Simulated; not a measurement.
# The interstitial Cu_i (void) in SnO2 (P4_2/mnm) at charge 0

Aim: the structure, spin and electronic states of Cu_i (void) in SnO2 (P4_2/mnm) with charge 0. The model is a cell of 72 host atoms with 1 Cu put in.

Program: an electronic-structure code. Level of theory: plane-wave PAW DFT, r2SCAN; relaxation and single points of a defect supercell. Results are calculated unless marked as measured.

### Step 1. The starting structure

The cell holds 73 atoms: 24 Sn, 48 O and 1 Cu. Cell: a = 9.516 Å, b = 9.516 Å, c = 9.602 Å, α = 90.0°, β = 90.0°, γ = 90.0°. It derives from SnO2 (space group P4_2/mnm). Nearest the centre at fractional (0.000, 0.250, 0.750): Cu73 at 0.00 Å, O17 at 1.90 Å, O15 at 1.90 Å, O54 at 1.90 Å, O52 at 1.90 Å, Sn32 at 2.51 Å, Sn14 at 2.51 Å, Sn49 at 2.51 Å.

As a file:

```xyz
73
Lattice="9.5155 0.0000 0.0000 0.0000 9.5155 0.0000 0.0000 0.0000 9.6020" Properties=species:S:1:pos:R:3 pbc="T T T"
Sn    2.3789    2.3789    1.6003
Sn    0.0000    0.0000    0.0000
O     0.9233    3.8345    1.6003
O     3.8345    0.9233    1.6003
O     1.4556    1.4556    0.0000
O     3.3022    3.3022    0.0000
Sn    2.3789    2.3789    4.8010
Sn    0.0000    0.0000    3.2007
O     0.9233    3.8345    4.8010
O     3.8345    0.9233    4.8010
O     1.4556    1.4556    3.2007
O     3.3022    3.3022    3.2007
Sn    2.3789    2.3789    8.0017
Sn    0.0000    0.0000    6.4014
O     0.9233    3.8345    8.0017
O     3.8345    0.9233    8.0017
O     1.4556    1.4556    6.4014
O     3.3022    3.3022    6.4014
Sn    2.3789    7.1366    1.6003
Sn    0.0000    4.7578    0.0000
O     0.9233    8.5922    1.6003
O     3.8345    5.6810    1.6003
O     1.4556    6.2134    0.0000
O     3.3022    8.0599    0.0000
Sn    2.3789    7.1366    4.8010
Sn    0.0000    4.7578    3.2007
O     0.9233    8.5922    4.8010
O     3.8345    5.6810    4.8010
O     1.4556    6.2134    3.2007
O     3.3022    8.0599    3.2007
Sn    2.3789    7.1366    8.0017
Sn    0.0000    4.7578    6.4014
O     0.9233    8.5922    8.0017
O     3.8345    5.6810    8.0017
O     1.4556    6.2134    6.4014
O     3.3022    8.0599    6.4014
Sn    7.1366    2.3789    1.6003
Sn    4.7578    0.0000    0.0000
O     5.6810    3.8345    1.6003
O     8.5922    0.9233    1.6003
O     6.2134    1.4556    0.0000
O     8.0599    3.3022    0.0000
Sn    7.1366    2.3789    4.8010
Sn    4.7578    0.0000    3.2007
O     5.6810    3.8345    4.8010
O     8.5922    0.9233    4.8010
O     6.2134    1.4556    3.2007
O     8.0599    3.3022    3.2007
Sn    7.1366    2.3789    8.0017
Sn    4.7578    0.0000    6.4014
O     5.6810    3.8345    8.0017
O     8.5922    0.9233    8.0017
O     6.2134    1.4556    6.4014
O     8.0599    3.3022    6.4014
Sn    7.1366    7.1366    1.6003
Sn    4.7578    4.7578    0.0000
O     5.6810    8.5922    1.6003
O     8.5922    5.6810    1.6003
O     6.2134    6.2134    0.0000
O     8.0599    8.0599    0.0000
Sn    7.1366    7.1366    4.8010
Sn    4.7578    4.7578    3.2007
O     5.6810    8.5922    4.8010
O     8.5922    5.6810    4.8010
O     6.2134    6.2134    3.2007
O     8.0599    8.0599    3.2007
Sn    7.1366    7.1366    8.0017
Sn    4.7578    4.7578    6.4014
O     5.6810    8.5922    8.0017
O     8.5922    5.6810    8.0017
O     6.2134    6.2134    6.4014
O     8.0599    8.0599    6.4014
Cu    0.0000    2.3789    7.2015
```

Screening for the image-charge correction: ε∞ = (4.60, 4.60, 4.91), ε0 = (13.48, 13.48, 10.42), from a response run on this crystal (DFPT, PBEsol) at that run's own cell.

The cell's shortest repeat is 9.5 Å.

The run is spin-polarised, with the moment locked to 1 μB.

### Step 2. Relaxation, r2SCAN

Each atom starts 0.05 Å or so off its site in a random direction: a symmetric start keeps its symmetry, and would miss off-centre moves and Jahn–Teller distortions. Forces are taken at one point at (¼, ¼, ¼). The electron count is odd, so at least one spin is unpaired; this run locks the moment at 1 μB.

q0_M1.relax/input.yaml

```yaml
crystal:
  lattice:
    - [4.75775154, 0.0, 0.0]
    - [0.0, 4.75775154, 0.0]
    - [0.0, 0.0, 3.20068146]
  atoms:
    - { symbol: Sn, position: [0.5, 0.5, 0.5] }
    - { symbol: Sn, position: [0.0, 0.0, 0.0] }
    - { symbol: O, position: [0.19405723, 0.80594277, 0.5] }
    - { symbol: O, position: [0.80594277, 0.19405723, 0.5] }
    - { symbol: O, position: [0.30594277, 0.30594277, 0.0] }
    - { symbol: O, position: [0.69405723, 0.69405723, 0.0] }
  supercell: [2, 2, 3]
  defects: [{ interstitial: { symbol: Cu, position: [0.0, 0.25, 0.75] } }]
basis:
  ecutwfc: 500
  xc_grid: 2
hamiltonian:
  xc: r2scan
  pseudopotentials: { kind: paw, paw: { folder: soft_1 } }
kpoints:
  mp_grid: { grid: [1, 1, 1], shift: [0.25, 0.25, 0.25] }
magnetization:
  spin_polarized: true
  initial_magnetization: 1
  spin_locking: { lock_magnetization: hard }
scf:
  occupations: { method: fixed }
  max_iter: 60
output:
  forces: true
  charged_corrections: { epsilon: [4.6, 4.6, 4.91], static_epsilon: [13.48, 13.48, 10.42] }
relax:
  f_tol: 0.02
  max_steps: 80
  random_displacement: { amplitude: 0.05, seed: 9219 }
checkpoint:
  write: "../q0_M1.relax.run"
  compress: false
  write_wavefunctions: true
  write_every: 100000
```

Command:

```
$ dft run input.yaml --threads 4 --pin off --max-ram 15073MiB --backend cpu --events-out ev --progress --plain --runs-dir out
```

Numbers of over 12 decimals in the logs are rounded to 6 here.

The program printed:

```text
[... repeated set-up lines and file paths are left out, and long positions are rounded to six places ...]
Warning: This run holds its total moment fixed (magnetization.spin_locking.lock_magnetization: hard) and mixes its density by anderson or broyden (scf.mixing.algorithm, typed or taken by auto). [...]
Engine: dft, aarch64-unknown-linux-gnu
Pseudopotentials: kind: paw
Pseudopotential: Sn, paw, valence charge 14, recommended cutoff 500 eV (meta_gga), soft_1/Sn.paw
Pseudopotential: O, paw, valence charge 6, recommended cutoff 500 eV (meta_gga), soft_1/O.paw
Pseudopotential: Cu, paw, valence charge 19, recommended cutoff 500 eV (meta_gga), soft_1/Cu.paw
Functional definition: r2SCAN
  parameter k0 = 0.174
  parameter k1 = 0.065
  parameter a1 = 4.9479
  exchange = r2scan_x(k0 = k0, k1 = k1, a1 = a1)
  correlation = r2scan_c
Crystal: 73 atoms, lattice volume = 869.415 Å³
Basis set: ecut = 500 eV, 22119 PW (Γ), exchange–correlation on 144×144×144 points (8 copies of the dense FFT grid, shifted against one another)
Bands: 395, of which v1, the nominal top of the filled ones, is band 322 counted from 1 (321 counted from 0)
Symmetry: 1 space group operations
k-points: 1
Non-local potential: Sn, projectors of the file, l = 0: 2, l = 1: 2, l = 2: 2, l = 3: 1
Non-local potential: O, projectors of the file, l = 0: 2, l = 1: 2, l = 2: 1
Non-local potential: Cu, projectors of the file, l = 0: 3, l = 1: 2, l = 2: 3, l = 3: 1
PAW form: soft (Blöchl's): semilocal exchange-correlation on the pseudo side does not see the compensation charge
PAW frozen core: Sn, regenerated for the run's functional (the file was generated under x = pbe(κ = 0.804, μ = 0.219515), c = pbe(β = 0.066725))
PAW frozen core: O, regenerated for the run's functional (the file was generated under x = pbe(κ = 0.804, μ = 0.219515), c = pbe(β = 0.066725))
PAW frozen core: Cu, regenerated for the run's functional (the file was generated under x = pbe(κ = 0.804, μ = 0.219515), c = pbe(β = 0.066725))
PAW one-centre angular grid: Sn, 590 points (default); XC on 160 Gauss nodes
PAW one-centre angular grid: O, 302 points (default); XC on 160 Gauss nodes
PAW one-centre angular grid: Cu, 590 points (default); XC on 160 Gauss nodes
Initial density: superposition of atomic densities (chi_scale 0.1, normalization cell, long waves kept (reshape's long-wave potential 0.45 eV rms))
Starting moments: Σ|m| = 1 μB on 73 of 73 sites
Initial wavefunctions: pseudopotential atomic-orbital guess
Functional: x = r2scan, c = r2scan; τ floored in thin density (d = 2e-4 eV/Å³)
SCF iter   1: F=—  HF=-178860.679254 eV  |F-HF|=—  |Δ(HF+E_count)|=         —  Δρ=4.40e-2 (↑4.31e-2 ↓4.40e-2)  dr2=5.61e1  dr2_τ=1.52e0  dr2_m=1.25e-2  M=1.000 μB ∫|m|=1.012 μB  β_m=1.20  ethr=3.10e-3  ⟨swp⟩=4.0  Hψ=2550  notcnv=0  defer=140
preconditioner: auto → Resta (q_TF=auto, 2.595 Å⁻¹)  ε∞=3.3  [insulator: Δε(μ)=1.334 eV  Ē_g=21.018 eV  n_scr=250 (ndim 8)  ℏωp=31.7 eV  f_vac=0.000  ε∞_Penn≈3.3]
spin=Collinear: Resta preconditioning applied to the charge; magnetization (m = ρ↑ − ρ↓) channel mixes plain (no charge-response kernel on spin).
SCF iter   2: F=—  HF=-178855.281062 eV  |F-HF|=—  |Δ(HF+E_count)|=    5.40e0  Δρ=2.70e-2 (↑2.69e-2 ↓2.70e-2)  dr2=2.00e1  dr2_τ=1.29e-1  dr2_m=1.26e-3  M=1.000 μB ∫|m|=1.072 μB  β_m=1.20  ethr=3.10e-3  ⟨swp⟩=2.0  Hψ=1511  notcnv=0  defer=139  κ⁻¹=1.0e0(r=1)
SCF iter   3: F=—  HF=-178855.164287 eV  |F-HF|=—  |Δ(HF+E_count)|=   1.17e-1  Δρ=1.40e-2 (↑1.38e-2 ↓1.40e-2)  dr2=3.71e0  dr2_τ=4.76e-2  dr2_m=7.48e-4  M=1.000 μB ∫|m|=1.083 μB  β_m=1.20  ethr=3.10e-3  ⟨swp⟩=3.0  Hψ=904  notcnv=0  defer=141  κ⁻¹=8.2e-2(r=2)
SCF iter   4: F=—  HF=-178855.568865 eV  |F-HF|=—  |Δ(HF+E_count)|=   4.05e-1  Δρ=6.96e-3 (↑6.96e-3 ↓6.81e-3)  dr2=6.71e-1  dr2_τ=1.68e-2  dr2_m=3.78e-4  M=1.000 μB ∫|m|=1.079 μB  β_m=1.20  ethr=5.78e-4  ⟨swp⟩=3.0  Hψ=1508  notcnv=0  defer=142  κ⁻¹=1.0e-2(r=3)
SCF iter   5: F=—  HF=-178855.726504 eV  |F-HF|=—  |Δ(HF+E_count)|=   1.58e-1  Δρ=2.09e-3 (↑1.94e-3 ↓2.09e-3)  dr2=8.81e-2  dr2_τ=1.25e-3  dr2_m=2.56e-4  M=1.000 μB ∫|m|=1.080 μB  β_m=1.20  ethr=1.04e-4  ⟨swp⟩=2.0  Hψ=954  notcnv=0  defer=143  κ⁻¹=3.0e-3(r=4)
SCF iter   6: F=—  HF=-178855.735930 eV  |F-HF|=—  |Δ(HF+E_count)|=   9.43e-3  Δρ=1.44e-3 (↑1.42e-3 ↓1.44e-3)  dr2=4.53e-2  dr2_τ=4.89e-4  dr2_m=1.54e-5  M=1.000 μB ∫|m|=1.081 μB  β_m=1.20  ethr=1.37e-5  ⟨swp⟩=2.0  Hψ=864  notcnv=0  defer=143  κ⁻¹=1.7e-4(r=5)
SCF iter   7: F=—  HF=-178855.735853 eV  |F-HF|=—  |Δ(HF+E_count)|=   7.67e-5  Δρ=3.84e-4 (↑3.63e-4 ↓3.84e-4)  dr2=2.76e-3  dr2_τ=5.77e-5  dr2_m=1.90e-5  M=1.000 μB ∫|m|=1.082 μB  β_m=1.20  ethr=7.04e-6  ⟨swp⟩=3.0  Hψ=1300  notcnv=0  defer=143  κ⁻¹=1.9e-5(r=6)
SCF iter   8: F=—  HF=-178855.737360 eV  |F-HF|=—  |Δ(HF+E_count)|=   1.51e-3  Δρ=2.56e-4 (↑2.47e-4 ↓2.56e-4)  dr2=9.46e-4  dr2_τ=1.48e-5  dr2_m=6.65e-7  M=1.000 μB ∫|m|=1.082 μB  β_m=1.20  ethr=4.29e-7  ⟨swp⟩=2.0  Hψ=1122  notcnv=0  defer=141  κ⁻¹=7.3e-6(r=7)
SCF iter   9: F=—  HF=-178855.738575 eV  |F-HF|=—  |Δ(HF+E_count)|=   1.21e-3  Δρ=1.44e-4 (↑1.41e-4 ↓1.44e-4)  dr2=3.53e-4  dr2_τ=2.87e-6  dr2_m=2.32e-7  M=1.000 μB ∫|m|=1.081 μB  β_m=1.20  ethr=1.47e-7  ⟨swp⟩=2.0  Hψ=1294  notcnv=0  defer=143  κ⁻¹=1.4e-6(r=8)
SCF iter  10: F=—  HF=-178855.738757 eV  |F-HF|=—  |Δ(HF+E_count)|=   1.82e-4  Δρ=1.34e-4 (↑1.14e-4 ↓1.34e-4)  dr2=3.26e-4  dr2_τ=1.07e-6  dr2_m=1.17e-6  M=1.000 μB ∫|m|=1.081 μB  β_m=1.20  ethr=5.48e-8  ⟨swp⟩=2.0  Hψ=1294  notcnv=0  defer=143  κ⁻¹=1.5e-6(r=8)
SCF iter  11: F=—  HF=-178855.738681 eV  |F-HF|=—  |Δ(HF+E_count)|=   7.58e-5  Δρ=4.27e-5 (↑3.24e-5 ↓4.27e-5)  dr2=3.53e-5  dr2_τ=2.25e-7  dr2_m=3.96e-7  M=1.000 μB ∫|m|=1.081 μB  β_m=1.20  ethr=5.07e-8  ⟨swp⟩=2.0  Hψ=664  notcnv=0  defer=143  κ⁻¹=2.8e-6(r=8)
SCF iter  12: F=-178855.738668 eV  HF=-178855.738671 eV  |F-HF|=3.15e-6  |Δ(HF+E_count)|=   9.78e-6  Δρ=1.51e-5 (↑1.48e-5 ↓1.51e-5)  dr2=6.14e-6  dr2_τ=6.45e-8  dr2_m=2.17e-9  M=1.000 μB ∫|m|=1.081 μB  ethr=1.56e-9  ⟨swp⟩=4.0  Hψ=2344  notcnv=0
SCF 1 converged in 12 iterations: F = -178855.738668 eV  dr2 = 6.14e-6
  greatest PAW one-centre occupation: 1.002 electrons in one spin orbital (limit 2), on the Cu atom at site 72 (counted from 0), in its partial waves of l = 0
relax step   1: F+E_penalty+E_count = -178855.73866787 eV  Δ(F+E_penalty+E_count) = +0.000e0 eV  max|allowed force component| = 3.746e0 eV/Å  Δτ_max = 0.0000 Å  (12 SCF iters, dr2 threshold 1.00e-5 eV, accepted)
[... the SCF cycles and remarks between the steps are left out from here to the last step ...]
relax step   2: F+E_penalty+E_count = -178858.14404694 eV  Δ(F+E_penalty+E_count) = -2.405e0 eV  max|allowed force component| = 1.028e0 eV/Å  Δτ_max = 0.1341 Å  (8 SCF iters, dr2 threshold 1.00e-4 eV, accepted)
relax step   3: F+E_penalty+E_count = -178858.24704069 eV  Δ(F+E_penalty+E_count) = -1.030e-1 eV  max|allowed force component| = 1.437e0 eV/Å  Δτ_max = 0.1542 Å  (10 SCF iters, dr2 threshold 6.61e-5 eV, accepted)
relax step   4: F+E_penalty+E_count = -178858.65353050 eV  Δ(F+E_penalty+E_count) = -4.065e-1 eV  max|allowed force component| = 8.217e-2 eV/Å  Δτ_max = 0.1727 Å  (7 SCF iters, dr2 threshold 1.00e-4 eV, accepted)
relax step   5: F+E_penalty+E_count = -178858.65730781 eV  Δ(F+E_penalty+E_count) = -3.777e-3 eV  max|allowed force component| = 1.310e-2 eV/Å  Δτ_max = 0.0100 Å  (8 SCF iters, dr2 threshold 4.22e-7 eV, accepted)
iter 1 solved again at ethr=3.62e-11 eV; its pass at ethr=3.10e-3 eV (dr2=2.33e-7 eV) is discarded
SCF iter   1: F=—  HF=-178858.657307 eV  |F-HF|=—  |Δ(HF+E_count)|=         —  Δρ=3.55e-6 (↑3.54e-6 ↓3.55e-6)  dr2=2.33e-7  dr2_τ=4.45e-9  dr2_m=1.94e-11  M=1.000 μB ∫|m|=1.080 μB  β_m=1.20  ethr=3.62e-11  ⟨swp⟩=1.0  Hψ=1990  notcnv=0  defer=139
SCF iter   2: F=—  HF=-178858.657308 eV  |F-HF|=—  |Δ(HF+E_count)|=   2.00e-7  Δρ=2.73e-6 (↑2.73e-6 ↓2.73e-6)  dr2=1.47e-7  dr2_τ=2.53e-9  dr2_m=1.72e-12  M=1.000 μB ∫|m|=1.080 μB  β_m=1.20  ethr=3.62e-11  ⟨swp⟩=1.5  Hψ=652  notcnv=0  defer=139  κ⁻¹=1.0e0(r=1)
SCF iter   3: F=-178858.657308 eV  HF=-178858.657308 eV  |F-HF|=2.33e-10  |Δ(HF+E_count)|=   2.46e-7  Δρ=7.05e-7 (↑6.89e-7 ↓7.05e-7)  dr2=1.12e-8  dr2_τ=1.78e-10  dr2_m=7.90e-12  M=1.000 μB ∫|m|=1.080 μB  ethr=1.56e-11  ⟨swp⟩=4.0  Hψ=2288  notcnv=0
SCF 6 converged in 3 iterations: F = -178858.657308 eV  dr2 = 1.12e-8
relax step   6: F+E_penalty+E_count = -178858.65730787 eV  Δ(F+E_penalty+E_count) = -6.557e-8 eV  max|allowed force component| = 1.306e-2 eV/Å  Δτ_max = 0.0000 Å  (3 SCF iters, accepted)
NSCF: frozen V_eff on 1 k-points
the band table was solved once a step of the walk had ended and its energy, with any forces and stress, was formed, with the checks that follow a solve (3383 applications of the Hamiltonian). They found nothing against the state; [...]
iter 1 solved again at ethr=1.76e-12 eV; its pass at ethr=3.10e-3 eV (dr2=1.13e-8 eV) is discarded
SCF iter   1: F=—  HF=-178858.657308 eV  |F-HF|=—  |Δ(HF+E_count)|=         —  Δρ=7.05e-7 (↑6.88e-7 ↓7.05e-7)  dr2=1.12e-8  dr2_τ=1.79e-10  dr2_m=7.79e-12  M=1.000 μB ∫|m|=1.080 μB  β_m=1.20  ethr=1.76e-12  ⟨swp⟩=2.0  Hψ=2759  notcnv=0
SCF iter   2: F=-178858.657308 eV  HF=-178858.657308 eV  |F-HF|=9.90e-10  |Δ(HF+E_count)|=   1.19e-9  Δρ=4.67e-7 (↑4.67e-7 ↓4.64e-7)  dr2=5.37e-9  dr2_τ=3.31e-11  dr2_m=2.73e-13  M=1.000 μB ∫|m|=1.080 μB  ethr=1.75e-12  ⟨swp⟩=2.0  Hψ=1441  notcnv=0
SCF 7 converged in 2 iterations: F = -178858.657308 eV  dr2 = 5.37e-9
NSCF: frozen V_eff on 1 k-points
the band table was solved once a step of the walk had ended and its energy, with any forces and stress, was formed, with the checks that follow a solve (2473 applications of the Hamiltonian). They found nothing against the state; [...]
SCF converged after 2 iterations
Stability not checked: this state was not tested for a lower state beside it, because the mixer in use, unlike msr1, does not test its closes by its own steps (another_mixer; see scf.mixing.algorithm and scf.lower_state_search)
Magnetization: 1.0000 μB (322.0000 up, 321.0000 down)
Absolute magnetization: 1.0630 μB (∫|ρ↑−ρ↓|, with the PAW one-centre terms)
Spin contamination: 0.0002 ħ² per cell (⟨S²⟩ above its minimum at these occupations)
Per-site moments (μB) at R_I (Å): [(0.0075478, 0.847258), (0.00785254, 0.847008), (0.00727544, 0.847588), [... 70 left out ...]
Free energy (F): -178858.657308 eV
Harris-Foulkes:  -178858.657308 eV  (|F-HF|=9.90e-10)
Internal energy: -178858.657308 eV  (E = F + TS)
E sigma→0 (E₀):  -178858.657308 eV
Fermi energy:    11.961204 (↑ 11.961204, ↓ 11.027621) eV
--- Per-component energies (eV) ---
  E_band       = -2220.690880
  E_kinetic    = 12534.302648
  E_local      = -44504.737173  (includes V_loc(G=0)·N_el)
  E_nonlocal   = 6895.223513
  E_hartree    = 20290.315241
  E_xc         = -6224.158215
  E_vxc        = -7010.723074  (∫ρ·V_xc dr)
  E_paw        = -115364.101231  (= ΣΔE_a)
  E_vpaw       = -11154.460646  (= ΣTr[D̂ρ^β])
  E_aug_tail   = 0.015344  (compensation charges beyond the density's cutoff)
  E_vtau       = 439.057891  (kinetic-family band-sum trace: ∫τ·v_τ [+ j·A + Jᵃ·Aᵃ] dr)
  E_ewald      = -52501.330863
  E_core_change = 15.813428  (= ΣΔE_core)
  E_smearing   = -0.000000  (= −TS)
  E_closure    = -0.000000  (closes the sum)
  Σ components = -178858.657308   (vs F -178858.657308, Δ=0.00e0)
--- Forces (eV/Å), atoms counted from 1 ---
  atom   1  Sn    -0.00880275    -0.01046948    -0.00302766
  atom   2  Sn    -0.00032074     0.00392536    -0.00382587
  [... 10 atoms left out ...]
  atom  13  Sn    -0.01161124    -0.00767963    -0.00874352
  atom  14  Sn    -0.00488927     0.01123164     0.00456557
  atom  15  O     -0.00268331     0.00232533     0.00203382
  [... 1 atom left out ...]
  atom  17  O      0.00259196    -0.00370975    -0.00389042
  [... 14 atoms left out ...]
  atom  32  Sn     0.00366606    -0.00874868     0.00854277
  [... 9 atoms left out ...]
  atom  42  O     -0.00563032     0.00102634     0.00100884
  [... 6 atoms left out ...]
  atom  49  Sn     0.01003277    -0.00428904    -0.00832932
  [... 2 atoms left out ...]
  atom  52  O     -0.00144376    -0.00661054     0.00303066
  [... 1 atom left out ...]
  atom  54  O     -0.00807176     0.00294321    -0.00385205
  [... 18 atoms left out ...]
  atom  73  Cu     0.00641403     0.00829281    -0.00518796
  max |Σ_I F_I| component: 2.44e-3 eV/Å
--- Band table (eV) ---
  k-point 0 ↑: bands = ["-103.6324", "-59.5456", "-59.5276", "-59.5072", [... 387 left out ...] "21.1412", "21.1611", "21.2011", "21.2482"]
  k-point 0 ↓: bands = ["-103.6371", "-59.5512", "-59.5316", "-59.5108", [... 387 left out ...] "21.1811", "21.1992", "21.2401", "21.2866"]
--- Relaxed structure (6 steps of the walk, 6 accepted, 0 SCFs on fresh bases) ---
  F+E_penalty+E_count = -178858.65730787 eV   max|allowed force component| = 1.306e-2 eV/Å
  atoms:
    - { symbol: Sn, position: [0.247987, 0.248370, 0.166956] }
    - { symbol: Sn, position: [9.507628400678411e-5, -0.001306, 0.000628] }
    [... 10 atoms left out ...]
    - { symbol: Sn, position: [0.264038, 0.251696, 0.836484] }
    - { symbol: Sn, position: [0.000582, -0.014625, 0.662901] }
    - { symbol: O, position: [0.105463, 0.411820, 0.833473] }
    [... 1 atom left out ...]
    - { symbol: O, position: [0.161941, 0.143606, 0.665668] }
    [... 14 atoms left out ...]
    - { symbol: Sn, position: [-0.001931, 0.514760, 0.662950] }
    [... 9 atoms left out ...]
    - { symbol: O, position: [0.845883, 0.346226, -0.003393] }
    [... 6 atoms left out ...]
    - { symbol: Sn, position: [0.734722, 0.248546, 0.836503] }
    [... 2 atoms left out ...]
    - { symbol: O, position: [0.893012, 0.088261, 0.833706] }
    [... 1 atom left out ...]
    - { symbol: O, position: [0.837002, 0.356439, 0.666243] }
    [... 18 atoms left out ...]
    - { symbol: Cu, position: [-0.000447, 0.249652, 0.746526] }
```

Wall time 8.4 min (4 threads of Arm Neoverse V1, shared host); peak memory 5.1 GiB.

The steps of the relaxation:

```
step  energy less that of the first step (eV)  largest force component (eV/Å)
   1                                   0.0000                          3.7462
   2                                  -2.4054                          1.0284
   3                                  -2.5084                          1.4372
   4                                  -2.9149                          0.0822
   5                                  -2.9186                          0.0131
   6                                  -2.9186                          0.0131
```

The atoms that moved most (Å, from the sites as typed, ahead of the random displacement, the mean shift of all atoms taken out):

```
atom      dx      dy      dz  length
Sn13   0.140   0.015   0.034   0.144
Sn49  -0.139  -0.015   0.034   0.144
Sn14   0.011  -0.140  -0.032   0.144
Sn32  -0.012   0.140  -0.032   0.144
 O17   0.091  -0.090  -0.006   0.128
 O54  -0.089   0.089   0.000   0.126
 O52  -0.089  -0.084   0.007   0.123
 O15   0.086   0.083   0.005   0.120
```

The largest force component ends at 0.0131 eV/Å, within the tolerance of 0.02 eV/Å. The energy fell by 2.92 eV, counted from the randomly displaced start.

Neighbours of Cu73 at the end:

```
atom  distance (Å)
 O17         2.002
 O54         2.005
 O52         2.022
 O15         2.023
Sn14         2.640
Sn32         2.647
Sn13         2.661
Sn49         2.664
```

[end of part 1 of 2]

[Logs are printed without paths, hosts, clocks, repeated set-up lines and the standing remarks that a program may print on its own settings, such as how far it seeks lower states.]

[Hosts, paths, dates, database ids (printed as entryN), source tags and the programs' standing remarks are cut or masked in the printed files.]

[A defect's name tells the site on which it was built; relaxed atoms can leave that site.]

[For some hosts the program warned that the k-mesh of the response run may be too coarse for force constants and the static dielectric constant; such warnings are not shown here.]
